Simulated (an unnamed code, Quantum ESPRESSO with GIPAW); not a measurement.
# Working through the 17O shielding tensor of NbPO5

A GIPAW calculation (PBEsol, plane-wave PAW, Quantum ESPRESSO with GIPAW in a patched development version; no macroscopic shape term) gives this shielding tensor, in ppm and Cartesian axes, for one O site of NbPO5 (atom 5; non-bridging on P; site symmetry m):

```
    123.83        0.00       50.27
      0.00       44.59        0.00
      8.95        0.00      -49.43
```

The cell is the P4/nmm form of a database entry, atoms relaxed, static and at 0 K.

**Task.** Find the isotropic shielding, the principal values, span and skew, and the reduced anisotropy and asymmetry.

1. The isotropic value is a third of the trace: (123.83 + 44.59 − 49.43) / 3 = 39.7 ppm.

2. Line positions depend to first order on the symmetric part alone, (σ + σᵀ)/2. The antisymmetric part, at most 20.7 ppm here, drops out. Less the isotropic value, the symmetric part is

```
     84.17        0.00       29.61
      0.00        4.93        0.00
     29.61        0.00      -89.09
```

3. For this traceless matrix D, let p = tr(D²)/6 = 2800 and q = det(D)/2 = -20632. With φ = arccos(q / p^(3/2)) / 3 = 32.67°, the eigenvalues are 2√p cos(φ + 120°·m): 89.1, 4.9 and -94.0. So σ11 = -54.4, σ22 = 44.6 and σ33 = 128.8 ppm.

4. Span Ω = σ33 − σ11 = 183.1 ppm. Skew κ = 3(σ_iso − σ22)/Ω = -0.08.

5. In the Haeberlen order, zz is the value farthest from σ_iso (-54.4), yy the nearest (44.6). The reduced anisotropy is σ_zz − σ_iso = -94.0 ppm and η = (σ_yy − σ_xx)/(σ_zz − σ_iso) = 0.90.

6. From the shielding alone, a static powder pattern of a rigid site is 183.1 ppm wide, with its peak 84.2 ppm from the most shielded edge; the quadrupolar coupling of this nucleus reshapes it and can swamp it.

Measured cost of this study's runs, whether or not they are used above (PBEsol, NbPO5, 14 atoms, k-mesh 4×4×6, cutoff 55 Ry), all on 4 MPI ranks of Arm Neoverse V1, shared host:

| program | run | wall time |
| --- | --- | --- |
| Quantum ESPRESSO's pw.x | SCF | 4.7 min |
| Quantum ESPRESSO's gipaw.x | NMR shieldings | 17 min |

Each time is that of one step. Some steps read the files of earlier runs, which need not all be listed here.

[Banner, clock, file and message-heading lines were taken out of the pw.x and gipaw.x logs.]

[Logs are printed without paths, hosts, clocks, repeated set-up lines and the standing remarks that a program may print on its own settings, such as how far it seeks lower states.]

[Hosts, paths, dates, database ids (printed as entryN), source tags and the programs' standing remarks are cut or masked in the printed files.]

[This study's Quantum ESPRESSO runs used a patched development version (8.0dev).]
